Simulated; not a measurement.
# The (110) face of bcc W (6-atom slab): surface electronic structure, part 2 of 3

Wanted: the bands by layer, the work function or ionisation potential, and valence spectra of the (110) face of bcc W (6-atom slab). Spin–orbit coupling is left out of the bands unless a step names it.

What experiments report for this system:
- Work function, clean W(110), literature thermionic value: 5.25 eV (thermionic emission (literature); single crystal used for calibration; Literature thermionic value used here to calibrate the spectrometer). Quoted in “Viable thermionic emission from graphene-covered metals”, 2012, arxiv:1204.5260.
- Relaxation, clean W(110), change of second interlayer spacing d23: 0 % (earlier experiment quoted in table; clean W(110) surface; quoted from earlier experiment, printed as 0 without uncertainty; caption gives percentage of the bulk lattice constant). Quoted in “Strain relaxation in small adsorbate islands: O on W(110)”, 2008, arxiv:0804.3953.
- Band energy, binding energy below Fermi level of the surface-state Dirac point at kx = 0.40 A^-1, ky = 0, in the projected bulk gap: 0.84 eV (spin-resolved time-of-flight momentum microscopy (ARPES); clean W(110) single-crystal surface; Crossing energy read from momentum-microscopy sections; another surface band crosses the cone slightly below the Dirac point.). “Spin texture of time-reversal symmetry invariant surface states on W(110)”, 2016, pmc:4942615.

DFT, PBEsol, plane-wave PAW, scalar-relativistic; PAW set soft_1.

So far, work function, upper face (eV): step 3 (relaxation) 4.89.

### Step 4. Bands by layer (continued)

A(k,E), total over k along the path and E. Zero: Fermi level.

Values in eV⁻¹, 12 rows by 16 columns, each cell a mean:
```
1.2 2.2 1.8 2.3 2.5 0.6 0.4 0.6 2.5 2.2 2.5 2.0 2.3 2.3 1.3 0.4
0.6 2.3 1.5 2.5 2.7 0.9 2.9 1.8 2.4 3.2 2.8 0.9 2.4 2.6 0.9 2.7
2.3 1.7 3.5 5.0 5.5 2.9 0.7 1.5 2.5 1.3 2.6 2.7 4.0 7.0 2.8 1.4
0.7 3.2 3.7 4.6 5.3 5.0 2.7 3.2 2.5 2.0 3.8 5.5 4.9 4.6 6.0 2.8
2.8 3.2 4.2 2.7 2.2 4.5 2.2 4.4 3.5 1.9 2.7 4.2 3.8 1.7 4.3 2.7
2.1 4.6 6.9 3.0 2.7 3.9 5.7 5.2 3.9 4.3 5.4 4.0 3.3 2.7 3.3 5.4
2.6 5.0 2.0 0.5 0.2 0.3 0.5 1.2 2.0 1.9 2.8 2.6 0.5 0.3 0.3 0.5
3.6 4.7 1.3 0.6 0.1 2.4 2.8 2.2 4.9 6.1 4.5 2.0 1.1 0.1 1.8 2.7
4.8 0.5 1.7 1.3 1.3 1.9 2.3 3.4 2.2 2.2 1.8 2.1 1.6 0.4 2.3 2.0
2.0 0.1 1.1 2.3 2.3 1.8 3.2 2.1 1.3 0.9 0.1 1.5 1.7 2.8 1.1 3.4
0.1 0.0 0.6 1.1 1.2 1.4 0.2 0.1 0.1 0.1 0.0 0.7 1.1 1.3 1.5 0.3
0.0 0.0 0.5 1.0 1.1 0.7 0.0 0.0 0.0 0.0 0.0 0.3 1.2 1.2 1.0 0.1
```
Columns: k along the path (Å⁻¹) from 0 to 7.48 (not evenly spaced); rows upwards: E (eV) from -7.7 to 0.353.

A(k,E), top over k along the path and E. Zero: Fermi level.

Ten even steps from '_' (0.01 eV⁻¹) to '@' (3.55 eV⁻¹), each cell a mean:
```
..----....::__::....______..__----..--::--__::......::______
____==____..++::==::____________..::......::..----==--__..__
____..==__....::--__..::==......++++--..++____::..::::__----
..__..----..--::--::__..__::__::::__==++..::..--::----__....
::::__::======@@==::==..____..--......::..::--::@@##::==--__
....::++==--++++##++::..--::--==____..::--==++**++****==..--
____..::--==------**==::..::::::......::==++==------++++--..
__..::..----::__..====..__..++::::....--::++====__..--++::__
==--==::==::..::..::----..--++==..::....::----::::..::::==::
__::::**++==....::--++++##******====**++++::--......::++++**
..::--==**==----::....------..::::::====------==----::..::--
..==++--..::________________......::::::--::________________
..--**--::__________________..::....::--..::::______________
++::==--__::______..==::----::==****++==--::..________==----
::++......::______::..::::....::----++----__::::____......::
++--________..____::::..__::--::..::..__::::__..____::::....
==..____..__::__--____::++--::..::..______::__--__..::__..==
::______..__::==--__::--::::____....______......====__..--::
__________..__::__....__________________________::..__....__
____________..______..______________________..________..____
__________..____..____________________________..______..____
__________..__..__..________________________..........______
```
Columns: k along the path (Å⁻¹) from 0 to 7.48 (not evenly spaced); rows upwards: E (eV) from -7.7 to 0.353.

A(k,E), middle over k along the path and E. Zero: Fermi level.

Values in eV⁻¹, 12 rows by 16 columns, each cell a mean:
```
0.34 0.45 0.57 0.42 0.44 0.11 0.09 0.13 0.70 0.78 0.66 0.55 0.50 0.38 0.24 0.09
0.22 0.32 0.31 0.55 0.54 0.15 1.09 0.53 0.58 0.45 0.38 0.12 0.56 0.53 0.16 0.87
0.90 0.34 0.90 1.45 1.51 0.57 0.28 0.47 0.76 0.46 0.67 0.49 1.04 2.04 0.37 0.59
0.27 1.07 0.86 1.74 2.17 1.78 0.87 1.06 0.87 0.94 1.48 1.87 1.67 2.00 2.18 0.87
0.81 1.23 1.60 1.16 0.96 1.52 0.52 1.23 1.16 0.54 1.02 1.54 1.66 0.71 1.69 0.67
0.84 1.56 2.70 0.99 0.86 1.68 2.21 2.14 1.14 1.28 1.87 1.70 1.13 0.83 1.33 2.23
0.83 1.56 0.58 0.22 0.09 0.11 0.24 0.37 0.59 0.59 0.82 0.74 0.18 0.11 0.09 0.20
0.88 2.08 0.41 0.14 0.04 0.59 0.77 0.61 1.84 2.18 1.64 0.53 0.26 0.02 0.44 0.71
1.83 0.24 0.66 0.32 0.32 0.62 0.56 1.07 0.74 0.85 0.89 0.82 0.46 0.08 0.76 0.49
0.93 0.03 0.47 0.70 0.63 0.70 1.48 1.05 0.69 0.48 0.04 0.60 0.58 0.66 0.39 1.51
0.04 0.01 0.17 0.49 0.58 0.54 0.10 0.05 0.05 0.04 0.01 0.29 0.42 0.70 0.58 0.15
0.01 0.01 0.24 0.33 0.37 0.30 0.02 0.01 0.01 0.01 0.01 0.14 0.39 0.43 0.36 0.02
```
Columns: k along the path (Å⁻¹) from 0 to 7.48 (not evenly spaced); rows upwards: E (eV) from -7.7 to 0.353.

Peaks of A(k,E) at the labelled points: for each region the eleven nearest the zero at most, each over 6 % of that point's highest, and the highest may be left out; weight and spread sum the levels within three half widths or 0.3 eV, so near peaks share levels. Peaks of the spectral function, the first 40 of 87 rows:

```
point  weight on  E (eV)  A (1/eV)  weight near the peak  rms spread of levels (eV)
(½,0)      total   -1.34      6.51                     1                          0
(½,0)      total   -1.02     6.504                     1                          0
(½,0)      total     0.3     6.788                     2                      0.127
(½,0)        top   -1.34     2.001                 0.307                          0
(½,0)        top   -1.02     2.036                 0.313                          0
(½,0)        top     0.3     1.731                 0.552                      0.127
(½,0)     middle   -1.34     2.507                 0.386                          0
(½,0)     middle   -1.02     2.429                 0.373                          0
(½,0)     middle     0.3     3.322                 0.895                      0.127
    Γ      total    -2.1      6.83                     2                      0.146
    Γ      total    -1.8     7.158                     3                      0.118
    Γ      total   -1.56     11.29                     4                      0.178
    Γ      total    -1.3      10.2                     7                      0.177
    Γ      total   -1.18     19.02                     5                      0.066
    Γ      total   -0.46     6.572                     1                          0
    Γ      total    0.14     6.428                     1                          0
    Γ        top   -2.76     1.831                 0.285                          0
    Γ        top    -2.1     1.711                 0.548                      0.145
    Γ        top    -1.8     2.163                 0.947                      0.121
    Γ        top   -1.54     3.923                 1.266                      0.176
    Γ        top    -1.2     7.103                 1.745                      0.062
    Γ        top   -0.46      2.85                 0.437                          0
    Γ        top    0.14     2.803                 0.439                          0
    Γ     middle    -2.1     3.406                 0.902                      0.144
    Γ     middle    -1.8     2.823                 1.104                      0.109
    Γ     middle   -1.58     4.603                 1.466                       0.18
    Γ     middle    -1.3     3.191                 2.218                      0.196
    Γ     middle   -1.14     6.312                 1.507                      0.074
    Γ     middle   -0.46     0.871                 0.125                          0
    Γ     middle    0.14     0.807                  0.12                          0
(0,½)      total   -4.76      12.8                     2                          0
(0,½)      total   -3.58     12.79                     2                          0
(0,½)      total   -3.24     13.18                     4                       0.14
(0,½)      total   -2.96     12.92                     4                       0.14
(0,½)      total   -1.76     12.73                     2                          0
(0,½)      total    -0.6     12.71                     2                          0
(0,½)        top   -4.76       4.6                  0.72                          0
(0,½)        top   -3.58     2.479                 0.374                          0
(0,½)        top   -3.24     5.244                 1.581                       0.14
(0,½)        top   -2.96     4.987                 1.581                       0.14
```

The DOS has structure finer than the step of the table below, so its rows give means over 0.5 eV, whole bins alone (the curve runs from -11.3 to 0.125 eV). Peaks (eV: height): total -4.67: 6.43, -3.08: 9.41, -2.08: 8.39; W 5d -4.58: 5.29, -3.08: 8.94, -2.08: 7.36; W 6s -6.08: 1.50, -1.98: 0.730; W 6p* -4.58: 0.132, -2.88: 0.235, -1.88: 0.380, -0.78: 0.341.

* holds the states left over by the projection beside any projected weight of its own. The DOS by E, zero at the Fermi level; means over each step; values in states/eV/cell:

```
E (eV)   total     W 5d    W 6s    W 6p*
 -10.5       0        0       0        0
 -10.0  2.0e-4        0  1.9e-4   1.7e-6
  -9.5  0.0816   1.7e-4  0.0806   8.6e-4
  -9.0   0.206  0.00140   0.201  0.00347
  -8.5   0.377  0.00749   0.360  0.00909
  -8.0   0.450   0.0180   0.419   0.0135
  -7.5   0.626   0.0510   0.554   0.0208
  -7.0   0.837    0.115   0.693   0.0292
  -6.5    1.43    0.461   0.931   0.0412
  -6.0    3.29     1.88    1.35   0.0618
  -5.5    4.31     3.00    1.23   0.0785
  -5.0    5.27     4.14    1.02    0.103
  -4.5    5.67     4.72   0.835    0.117
  -4.0    3.19     2.88   0.239   0.0778
  -3.5    6.69     6.45   0.104    0.134
  -3.0    8.90     8.44   0.238    0.218
  -2.5    6.45     5.91   0.332    0.208
  -2.0    7.94     6.93   0.656    0.351
  -1.5    6.78     5.82   0.635    0.322
  -1.0    4.37     3.58   0.478    0.314
  -0.5    3.48     2.85   0.343    0.278
```

This run's widths, added to any smearing of the DOS itself: Gaussian 0.45 eV, Lorentzian 0.2 eV plus 0.03 an eV of depth. Table of intensity by binding energy, zero at the Fermi level; values in % of the maximum within 13 eV:

```
binding energy (eV)  21.2 eV  100 eV  250 eV  1486.7 eV  9251.7 eV
                 -1     1.94    2.03    2.05       1.95       2.05
                  0     21.1    22.5    22.4       21.0       22.1
                  1     53.1    56.8    56.5       53.0       55.7
                  2     87.5    89.6    90.5       87.9       90.8
                  3     99.3    99.5    99.4       99.3       99.4
                  4     50.6    50.9    52.2       51.1       52.9
                  5     51.9    52.5    57.8       54.0       60.5
                  6     24.3    25.2    31.7       26.9       35.2
                  7     4.56    5.49    9.25       6.09       11.3
                  8     1.58    2.20    4.49       2.52       5.76
                  9    0.797    1.11    2.26       1.27       2.92
                 10    0.499   0.559   0.787      0.593      0.915
                 11    0.357   0.379   0.464      0.391      0.511
```

Maxima picked by a test of local sharpness, so broad peaks and shoulders can be missing; peaks within 0.45 eV of a curve's cut are left out. Valence peaks, by row:

```
photon energy (eV)  binding energy (eV)  height (% of the maximum within 13 eV)  main shell  its share (%)
              21.2                 4.65                                   58.11        W 5d          99.77
              21.2                 3.05                                     100        W 5d          99.86
              21.2                    2                                   87.65        W 5d          99.73
               100                  4.6                                   59.01        W 5d          97.42
               100                 3.05                                     100        W 5d          99.42
               100                 1.95                                    89.7        W 5d          98.64
               250                 4.65                                   63.04        W 5d          89.95
               250                 3.05                                     100        W 5d          97.76
               250                    2                                   90.59        W 5d          94.76
              1487                 4.65                                   59.72        W 5d          96.62
              1487                 3.05                                     100        W 5d          99.25
              1487                    2                                   88.01        W 5d          98.19
              9252                  4.7                                   65.05        W 5d          86.32
              9252                 3.05                                     100        W 5d          96.91
              9252                    2                                   90.91        W 5d           92.7
```

The planar mean, electrostatic potential oscillates, so the rows of the table below give means over windows of 2.19 Å about each position, cut where the curve ends. Its maxima inside the range that stand out by 2 % of the span (Å: eV): 9.2: -3.66, 11.3: -2.86, 13.6: -2.65, 15.9: -2.86, 18.0: -3.66. Its minima: 8.1: -18.2, 10.2: -18.7, 12.5: -18.6, 14.7: -18.6, 17.0: -18.7, 19.1: -18.2.

From the Fermi level. The planar mean, electrostatic potential by z; means over each step:

z (Å), planar mean, electrostatic potential (eV) and a bar from the least value:
```
     1.09        4.9 ##############################
     3.29        4.9 ##############################
     5.48        4.6 #############################
     7.67       -9.6 ####
     9.86      -11.9 
    12.05      -11.4 #
    14.24      -11.3 #
    16.43      -11.5 #
    18.62      -11.6 
    20.81        1.9 #########################
    23.00        4.9 ##############################
    25.19        4.9 ##############################
```

Shapes are the site's partial DOS without matrix elements, which overweights lines from ligand s bands. Table of intensity, W L-beta5 by emission energy less the core level's binding energy, zero at the Fermi level; read off at these points:

```
emission energy less the core level's binding energy (eV)  intensity, W L-beta5 (% of the unpolarised maximum)
                                                   -11.00                                                 12.9
                                                   -10.50                                                 14.6
                                                   -10.00                                                 16.7
                                                    -9.50                                                 19.3
                                                    -9.00                                                 22.5
                                                    -8.50                                                 26.3
                                                    -8.00                                                 31.1
                                                    -7.50                                                 36.8
                                                    -7.00                                                 43.7
                                                    -6.50                                                 51.5
                                                    -6.00                                                 60.1
                                                    -5.50                                                 69.1
                                                    -5.00                                                 77.7
                                                    -4.50                                                 85.7
                                                    -4.00                                                 92.4
                                                    -3.50                                                 97.3
                                                    -3.00                                                 99.8
                                                    -2.78                                                100.0
                                                    -2.50                                                 99.4
                                                    -2.00                                                 95.9
                                                    -1.50                                                 89.6
                                                    -1.00                                                 81.2
                                                    -0.50                                                 71.6
                                                     0.00                                                 61.6
                                                     0.50                                                 52.1
                                                     1.00                                                 43.7
```

Window up to 0.1 eV. Shell moments, by row:

```
element  shell  occupied states an atom  centre of occupied part (eV)  rms width of occupied part (eV)  centre up to the window's top (eV)  rms width up to the window's top (eV)
      W     6s                   0.9059                        -4.929                            2.329                              -4.862                                  2.384
      W    6p*                   0.2107                        -2.489                            1.855                              -2.349                                  1.898
      W     5d                    4.885                        -3.001                            1.551                              -2.922                                  1.607
```

Shapes are the site's partial DOS without matrix elements, which overweights lines from ligand s bands. Emission peaks, by row:

```
     line  energy (eV)  height (%)
W L-beta5         -2.8         100
```

The spectra weight each projected shell by its atomic cross section (Dirac–Hartree–Slater) and angular factor, for unpolarised light with the analyser at 54.7° from the beam. Broadening, on top of any smearing of the DOS itself: a Gaussian of 0.45 eV and a Lorentzian of 0.2 eV plus 0.03 times the binding energy (full widths), Fermi edge at 300 K. Each atom is damped by exp[−depth/(λ cos θ)], θ = 0° from the normal, λ from the universal curve. Curves are cut 10 eV under the photon energy, above any shell that the free atom's threshold puts out of reach, or at the lower edge of the window: 11.2 eV at 21.2 eV, 11.3 eV at 100 eV, 11.3 eV at 250 eV, 11.3 eV at 1486.7 eV and 11.3 eV at 9251.7 eV. A star in tables and legends marks shells that hold the states left over by the projection (2.2 % of the filled ones), a stand-in for orbitals that the files don't project on. Dipole terms alone, which is rough above 3 keV; no background, satellites or final-state effects.

How the area divides among the shells (%):

```
shell  21.2 eV  100 eV  250 eV  1486.7 eV  9251.7 eV
 W 6s      0.1     2.2     8.9        3.0       12.1
 W 5d     99.7    97.5    90.5       96.7       87.1
```

Cross sections used, in Mb an electron:

```
shell  21.2 eV  100 eV  250 eV  1486.7 eV  9251.7 eV
 W 6s    0.033  0.0091  0.0033     2.4e-4     9.4e-6
 W 5d      5.5   0.074  0.0062     0.0015     1.2e-5
```

Cost of the run (SCF, states at listed k-points and DOS, PBEsol, W, 6 atoms, k-mesh 24×24×1, cutoff 420 eV): 69 s of wall time on 4 threads of Intel Xeon at 2.50GHz (Skylake/Cascade Lake), shared host.

(Continued in part 3 of 3.)

[Logs are printed without paths, hosts, clocks, repeated set-up lines and the standing remarks that a program may print on its own settings, such as how far it seeks lower states.]

[Hosts, paths, dates, database ids (printed as entryN), source tags and the programs' standing remarks are cut or masked in the printed files.]

[Maps of the electrostatic potential energy from the program leave out the sawtooth potential of an applied field or a dipole correction, so their vacuum need not be flat; work functions include it.]
